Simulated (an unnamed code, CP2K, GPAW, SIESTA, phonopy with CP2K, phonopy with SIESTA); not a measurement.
# GaN (P6_3mc): zone-centre modes from displaced atoms

Is this structure of GaN (P6_3mc) stable at the zone centre, and do the programs agree?

Main program and level: unnamed code; DFT PBE, scalar-relativistic, plane waves, PAW (first level).

The experiments to compare with:

“Vacancy defect in bulk and at (10overline10) surface of GaN: A combined first-principles theoretical and experimental analysis” (2017, arxiv:1710.05670) quotes from earlier work for GaN, wurtzite (bulk w-GaN, literature): lattice constant a (a, Expt. column of Table I) 3.189 Å; lattice constant c (c, Expt. column of Table I) 5.186 Å.

“On the origin of Blue Luminescence in Mg doped GaN” (2017, arxiv:1708.04036) quotes from earlier work for GaN, wurtzite (literature experimental value, sample not described, 2 K): band gap (band gap at 2 K) 3.51 eV [Literature value quoted for comparison without method or sample details; may be an …].

The database entry behind the starting cell differs from later determinations by our own check (about 0.3 % short, ideal inner coordinate), so it need not match the best structure at ambient conditions.

## 1. The structure

Symmetry: P6_3mc, No. 186, hexagonal system. The conventional cell has a = 3.180 Å, b = 3.180 Å, c = 5.166 Å, α = 90.00°, β = 90.00°, γ = 120.00°. Nearest to Ga lie 4 N at 1.94 to 1.95 Å. Nearest to N lie 4 Ga at 1.94 to 1.95 Å. Farther neighbours and most contacts between anions are not listed.

## 2. A first look

A cheap run with smearing and empty bands tells whether the crystal has a gap, which sets the smearing width and the k meshes later on.

Input file input.yaml:

```yaml
crystal:
  lattice:
    - [3.18, 0.0, 0.0]
    - [-1.59, 2.75396078, 0.0]
    - [0.0, 0.0, 5.166]
  atoms:
    - { symbol: Ga, position: [0.33333333, 0.66666667, 0.0] }
    - { symbol: Ga, position: [0.66666667, 0.33333333, 0.5] }
    - { symbol: "N", position: [0.33333333, 0.66666667, 0.375] }
    - { symbol: "N", position: [0.66666667, 0.33333333, 0.875] }
kpoints:
  mp_grid: { grid: [6, 6, 4] }
hamiltonian:
  xc: pbe
scf:
  occupations: { method: gaussian, width: 0.1 }
output:
  forces: true
  stress: true
  eigenvalues: true
```

Command:

```bash
$ dft run input.yaml --threads 4 --pin off --max-ram 9216MiB --backend cpu --events-out ev --progress --plain --runs-dir out
```

Numbers of over 12 decimals in the logs are rounded to 6 here.

The program printed:

```text
Engine: dft, x86_64-unknown-linux-gnu
Pseudopotentials: kind: paw
Pseudopotential: Ga, paw, valence charge 13, recommended cutoff 420 eV (normal), Ga.paw
Pseudopotential: N, paw, valence charge 5, recommended cutoff 420 eV (normal), N.paw
Functional definition: PBE
  parameter kappa = 0.804
  parameter beta = 0.066725
  exchange = pbe_x(kappa = kappa, mu = beta*pi^2/3)
  correlation = pbe_c(beta = beta)
Crystal: 4 atoms, lattice volume = 45.242 Å³
Basis set: ecut = 420 eV, 881 PW (Γ), exchange–correlation on 48×48×72 points (8 copies of the dense FFT grid, shifted against one another)
Bands: 22, of which v1, the nominal top of the filled ones, is band 18 counted from 1 (17 counted from 0)
Symmetry: 12 space group operations
Space group: P63mc (ITA 186), of the structure as read, at distance tolerance 3.6e-5 Å
k-points: 21 of 144 (time reversal used)
[...]
E_smearing   = -0.000000  (= −TS)
  E_closure    = 0.000000  (closes the sum)
  Σ components = -8335.791713   (vs F -8335.791713, Δ=0.00e0)
--- Forces (eV/Å), atoms counted from 1 ---
  atom   1  Ga     0.00000000    -0.00000000    -0.13717776
  atom   2  Ga    -0.00000000     0.00000000    -0.13717776
  atom   3  N      0.00000000    -0.00000000     0.13717184
  atom   4  N      0.00000000     0.00000000     0.13717184
  max |Σ_I F_I| component: 1.19e-5 eV/Å
--- Stress (GPa, compression-positive) ---
        6.579967       0.000000       0.000000
        0.000000       6.579967       0.000000
        0.000000       0.000000       8.673497
  P = ⅓ Tr σ = 7.2778 GPa (72.778 kbar)
--- Band table (eV; the first three rows and the last of 21) ---
  k-point 0: bands = [... 14 lower, 8.7923, 9.7945, 9.8543, 9.8543, 11.8177, 14.1555, 19.1068, 19.7821]
  k-point 1: bands = [... 14 lower, 8.9404, 8.9404, 9.6917, 9.6917, 13.0059, 14.2609, 18.7172, 19.4889]
  k-point 2: bands = [... 14 lower, 9.3096, 9.3096, 9.3096, 9.3096, 14.1440, 14.1440, 18.3986, 18.3986]
  k-point 20: bands = [... 14 lower, 5.6279, 5.6279, 8.3471, 8.3471, 16.3479, 16.3479, 17.1830, 17.1830]
[key lines of the parts left out:]
SCF converged after 6 iterations
Free energy (F): -8335.791713 eV
Fermi energy:    10.837783 eV
```

The job ended after 6.7 s (4 threads of Intel Xeon Platinum 8488C (Sapphire Rapids), shared host; peak memory 0.47 GiB).

Worked out from the results:

```yaml
pressure: 7.278 GPa
gap_on_the_k_mesh: 1.963 eV
volume_per_atom: 11.31 Å³
```

A gap of 2.0 eV opens on this mesh, so the crystal is taken as an insulator; the start stands at 7.3 GPa.

## 3. Relaxation

Harmonic phonons need atoms free of forces, and the cell at zero pressure is wanted, so the reference level first brings cell and atoms to rest.

input.yaml, the sections that differ from step 2:

```yaml
kpoints:
  mp_grid: { grid: [9, 9, 6] }
scf:
  occupations: { method: gaussian, width: 0.02 }
output:
  forces: true
  stress: true
  eigenvalues: true
  write_density: true
  write_potential: true
  elf: true
  volumetric_format: npy
relax:
  adjacent_minimum: "off"
  f_tol: 0.005
  max_steps: 80
  cell: { stress_tol: 0.05 }
# crystal, hamiltonian: as in step 2
```

The program printed:

```text
[...]
Crystal: 4 atoms, lattice volume = 45.242 Å³
Basis set: ecut = 420 eV, 881 PW (Γ), exchange–correlation on 48×48×72 points (8 copies of the dense FFT grid, shifted against one another)
Bands: 22, of which v1, the nominal top of the filled ones, is band 18 counted from 1 (17 counted from 0)
Symmetry: 12 space group operations
[...]
k-points: 48 of 486 (time reversal used)
[...]
SCF iter   1: F=—  HF=-8335.795545 eV  |F-HF|=—  |Δ(HF+E_count)|=         —  Δρ=8.46e-4  dr2=1.82e-4  ethr=1.77e-3  ⟨swp⟩=5.4  Hψ=4363  notcnv=0
[...]
SCF iter   6: F=-8335.796297 eV  HF=-8335.796297 eV  |F-HF|=3.49e-9  |Δ(HF+E_count)|=   2.45e-7  Δρ=4.49e-6  dr2=8.22e-9  ethr=2.55e-10  ⟨swp⟩=5.0  Hψ=6112  notcnv=0
SCF 1 converged in 6 iterations: F = -8335.796297 eV  dr2 = 8.22e-9
[...]
relax step   1: F+E_penalty+E_count = -8335.79629747 eV  Δ(F+E_penalty+E_count) = +0.000e0 eV  max|allowed force component| = 1.371e-1 eV/Å  Δτ_max = 0.0000 Å  P = +7.297 GPa  Ω = 45.242 Å³  (6 SCF iters, dr2 threshold 1.00e-7 eV, accepted)
[...]
relax step   2: F+E_penalty+E_count = -8335.82598759 eV  Δ(F+E_penalty+E_count) = -2.969e-2 eV  max|allowed force component| = 9.798e-2 eV/Å  Δτ_max = 0.0003 Å  P = +2.820 GPa  Ω = 46.268 Å³  energy of the carried Pulay correction = -3.296e-3 eV  (6 SCF iters, dr2 threshold 4.00e-7 eV, accepted)
[...]
relax step   4: F+E_penalty+E_count = -8335.83078605 eV  Δ(F+E_penalty+E_count) = -1.203e-4 eV  max|allowed force component| = 6.880e-3 eV/Å  Δτ_max = 0.0021 Å  P = +0.024 GPa  Ω = 46.976 Å³  energy of the carried Pulay correction = -5.527e-3 eV  (4 SCF iters, dr2 threshold 4.00e-7 eV, accepted)
[...]
relax step   6: F+E_penalty+E_count = -8335.83733514 eV  Δ(F+E_penalty+E_count) = -6.563e-3 eV  max|allowed force component| = 2.709e-4 eV/Å  Δτ_max = 0.0000 Å  P = +0.186 GPa  Ω = 46.982 Å³  stress off target by 2.09e-1 GPa  SCF on the basis re-selected at this cell (its energy is not comparable with the rows above)  (7 SCF iters)
[...]
relax step   8: F+E_penalty+E_count = -8335.83735733 eV  Δ(F+E_penalty+E_count) = -1.475e-4 eV  max|allowed force component| = 4.715e-5 eV/Å  Δτ_max = 0.0000 Å  P = +0.003 GPa  Ω = 47.032 Å³  stress off target by 1.08e-2 GPa  SCF on the basis re-selected at this cell (its energy is not comparable with the rows above)  (5 SCF iters)
[...]
SCF converged after 5 iterations
Free energy (F): -8335.837357 eV
[...]
Internal energy: -8335.837357 eV  (E = F + TS)
E sigma→0 (E₀):  -8335.837357 eV
Fermi energy:    10.116563 eV
[...]
--- Forces (eV/Å), atoms counted from 1 ---
  atom   1  Ga     0.00000000    -0.00000000     0.00004691
  atom   2  Ga     0.00000000     0.00000000     0.00004691
  atom   3  N     -0.00000000    -0.00000000    -0.00004739
  atom   4  N     -0.00000000     0.00000000    -0.00004739
  max |Σ_I F_I| component: 9.64e-7 eV/Å
--- Stress (GPa, compression-positive) ---
       -0.000615       0.000000       0.000000
       -0.000000      -0.000615       0.000000
        0.000000       0.000000       0.010834
  P = ⅓ Tr σ = 0.0032 GPa (0.032 kbar)
--- Band table (eV; the first three rows and the last of 48) ---
  k-point 0: bands = [... 14 lower, 8.2654, 9.2252, 9.2612, 9.2612, 10.9718, 13.3281, 18.2823, 18.9969]
  k-point 1: bands = [... 14 lower, 8.3290, 8.3980, 9.1917, 9.1917, 11.6780, 13.3823, 18.0919, 19.0311]
  k-point 2: bands = [... 14 lower, 8.5049, 8.5049, 9.0033, 9.0033, 12.6725, 13.4690, 17.6996, 18.1320]
  k-point 47: bands = [... 14 lower, 5.2245, 5.2245, 7.8422, 7.8422, 15.4895, 15.4895, 16.5102, 16.5102]
--- Relaxed structure (6 steps of the walk, 6 accepted, 2 SCFs on fresh bases) ---
  F+E_penalty+E_count = -8335.83735733 eV   max|allowed force component| = 4.715e-5 eV/Å   (the final SCF, on the basis selected at the relaxed cell)
  cell:  # Å, volume = 47.0318 Å³
    - [3.218410, 0.0, 0]
    - [-1.609205, 2.787225, 0]
    - [0, 0.0, 5.242975]
  atoms:
    - { symbol: Ga, position: [0.333333, 0.666667, -0.00086885] }
    - { symbol: Ga, position: [0.666667, 0.333333, 0.499131] }
    - { symbol: N, position: [0.333333, 0.666667, 0.375869] }
    - { symbol: N, position: [0.666667, 0.333333, 0.875869] }
```

The job ended after 7.7 s (4 threads; peak memory 0.57 GiB).

Relaxation path:

| step | energy less that of the first step (eV) | largest force component (eV/Å) | pressure (GPa) | volume (Å³) |
| --- | --- | --- | --- | --- |
| 1 | 0.0000 | 0.1371 | 7.30 | 45.24 |
| 2 | -0.0297 | 0.0980 | 2.82 | 46.27 |
| 3 | -0.0344 | 0.0458 | 0.13 | 46.95 |
| 4 | -0.0345 | 0.0069 | 0.02 | 46.98 |
| 5 | -0.0345 | 0.0001 | 0.00 | 46.98 |
| 6* | -0.0410 | 0.0003 | 0.19 | 46.98 |
| 7 | -0.0409 | 0.0001 | 0.00 | 47.03 |
| 8* | -0.0411 | 0.0000 | 0.00 | 47.03 |

Relaxation steps marked * repeat the geometry before them on a plane-wave basis chosen anew for their cell, so energy and pressure can jump there.

Forces are held to the 12 operations that the run works with; a distortion that breaks them can't arise in this run.

| conventional cell, symmetrised | before | after | change |
| --- | --- | --- | --- |
| a (Å) | 3.180 | 3.218 | +1.2 % |
| b (Å) | 3.180 | 3.218 | +1.2 % |
| c (Å) | 5.166 | 5.243 | +1.5 % |
| volume (Å³/atom) | 11.31 | 11.76 | +4.0 % |

Final coordinates:

```
Ga N
1.0
     3.21841    0.00000    0.00000
    -1.60921    2.78723    0.00000
     0.00000    0.00000    5.24297
Ga N
2 2
Cartesian
  0.0000 1.8582 -0.0046
  1.6092 0.9291 2.6169
  0.0000 1.8582 1.9707
  1.6092 0.9291 4.5922
```

Numbers from this step:

| Property | Result |
| --- | --- |
| pressure | 0.003201 GPa |
| gap on the k-mesh | 1.711 eV |
| volume per atom | 11.76 Å³ |

## 4. Tight relaxation

Linear response wants forces and stress near zero, so the relaxation is tightened. Mesh or smearing change with it, which can move the cell a little.

Input file input.yaml:

```yaml
crystal:
  lattice:
    - [3.2184103149, 0.0, 0.0]
    - [-1.6092051574, 2.7872250925, 0.0]
    - [0.0, 0.0, 5.2429748539]
  atoms:
    - { symbol: Ga, position: [0.3333333333, 0.6666666667, -0.0008688499] }
    - { symbol: Ga, position: [0.6666666667, 0.3333333333, 0.4991311501] }
    - { symbol: "N", position: [0.3333333333, 0.6666666667, 0.3758688499] }
    - { symbol: "N", position: [0.6666666667, 0.3333333333, 0.8758688499] }
kpoints:
  mp_grid: { grid: [9, 9, 6] }
hamiltonian:
  xc: pbe
scf:
  occupations: { method: fixed }
output:
  forces: true
  stress: true
  eigenvalues: true
relax:
  adjacent_minimum: "off"
  f_tol: 0.001
  max_steps: 60
  cell: { stress_tol: 0.01 }
```

The program printed:

```text
[...]
Crystal: 4 atoms, lattice volume = 47.032 Å³
Basis set: ecut = 420 eV, 941 PW (Γ), exchange–correlation on 48×48×72 points (8 copies of the dense FFT grid, shifted against one another)
Bands: 22, of which v1, the nominal top of the filled ones, is band 18 counted from 1 (17 counted from 0)
Symmetry: 12 space group operations
[...]
k-points: 48 of 486 (time reversal used)
[...]
SCF iter   1: F=—  HF=-8335.836644 eV  |F-HF|=—  |Δ(HF+E_count)|=         —  Δρ=8.73e-4  dr2=2.45e-4  ethr=1.77e-3  ⟨swp⟩=4.1  Hψ=3698  notcnv=0  defer=38
[...]
SCF iter   6: F=-8335.837357 eV  HF=-8335.837357 eV  |F-HF|=2.34e-9  |Δ(HF+E_count)|=   2.85e-7  Δρ=4.94e-6  dr2=9.61e-9  ethr=2.78e-10  ⟨swp⟩=6.2  Hψ=4898  notcnv=0
SCF 1 converged in 6 iterations: F = -8335.837357 eV  dr2 = 9.61e-9
[...]
relax step   1: F+E_penalty+E_count = -8335.83735733 eV  Δ(F+E_penalty+E_count) = +0.000e0 eV  max|allowed force component| = 3.900e-5 eV/Å  Δτ_max = 0.0000 Å  P = +0.003 GPa  Ω = 47.032 Å³  (6 SCF iters, dr2 threshold 1.00e-7 eV, accepted)
[...]
relax step   2: F+E_penalty+E_count = -8335.83735577 eV  Δ(F+E_penalty+E_count) = +1.554e-6 eV  max|allowed force component| = 5.246e-5 eV/Å  Δτ_max = 0.0000 Å  P = +0.001 GPa  Ω = 47.032 Å³  energy of the carried Pulay correction = -1.612e-6 eV  (4 SCF iters, dr2 threshold 2.75e-10 eV, accepted)
[...]
relax step   3: F+E_penalty+E_count = -8335.83735577 eV  Δ(F+E_penalty+E_count) = -4.547e-11 eV  max|allowed force component| = 5.036e-5 eV/Å  Δτ_max = 0.0000 Å  P = +0.001 GPa  Ω = 47.032 Å³  stress off target by 1.47e-3 GPa  SCF on the basis re-selected at this cell (its energy is not comparable with the rows above)  (4 SCF iters)
[...]
SCF converged after 4 iterations
Free energy (F): -8335.837356 eV
[...]
Internal energy: -8335.837356 eV  (E = F + TS)
E sigma→0 (E₀):  -8335.837356 eV
Fermi energy:    9.261120 eV
[...]
--- Forces (eV/Å), atoms counted from 1 ---
  atom   1  Ga     0.00000000    -0.00000000    -0.00005037
  atom   2  Ga    -0.00000000     0.00000000    -0.00005037
  atom   3  N      0.00000000    -0.00000000     0.00005035
  atom   4  N      0.00000000     0.00000000     0.00005035
  max |Σ_I F_I| component: 3.41e-8 eV/Å
--- Stress (GPa, compression-positive) ---
        0.001474      -0.000000       0.000000
       -0.000000       0.001474       0.000000
        0.000000      -0.000000       0.001150
  P = ⅓ Tr σ = 0.0014 GPa (0.014 kbar)
--- Band table (eV; the first three rows and the last of 48) ---
  k-point 0: bands = [... 14 lower, 8.2655, 9.2249, 9.2611, 9.2611, 10.9715, 13.3284, 18.2817, 18.9971]
  k-point 1: bands = [... 14 lower, 8.3291, 8.3976, 9.1916, 9.1916, 11.6778, 13.3825, 18.0914, 19.0313]
  k-point 2: bands = [... 14 lower, 8.5049, 8.5049, 9.0033, 9.0033, 12.6723, 13.4691, 17.6991, 18.1316]
  k-point 47: bands = [... 14 lower, 5.2244, 5.2244, 7.8418, 7.8418, 15.4889, 15.4889, 16.5098, 16.5098]
--- Relaxed structure (2 steps of the walk, 2 accepted, 1 SCFs on fresh bases) ---
[...]
cell:  # Å, volume = 47.0323 Å³
    - [3.218373, -2.8867273922271085e-11, 0]
    - [-1.609186, 2.787193, 0]
    - [0, 0, 5.243153]
  atoms:
    - { symbol: Ga, position: [0.333333, 0.666667, -0.000864488] }
    - { symbol: Ga, position: [0.666667, 0.333333, 0.499136] }
    - { symbol: N, position: [0.333333, 0.666667, 0.375864] }
    - { symbol: N, position: [0.666667, 0.333333, 0.875864] }
```

Elapsed: 2 s, on 4 threads; peak memory 0.55 GiB.

Little changed from the start: no atom moved by 0.005 Å and no cell edge by 0.1 %.

Worked out from the results:

| Item | Value |
| --- | --- |
| pressure | 0.001366 GPa |
| gap on the k-mesh | 1.710 eV |

The pressure is down to 0.001 GPa, small enough for phonons.

[end of part 1 of 4]

[Host names and launcher messages were left out of these logs when they were recorded.]

[Logs are printed without paths, hosts, clocks, repeated set-up lines and the standing remarks that a program may print on its own settings, such as how far it seeks lower states.]

[Hosts, paths, dates, database ids (printed as entryN), source tags and the programs' standing remarks are cut or masked in the printed files.]
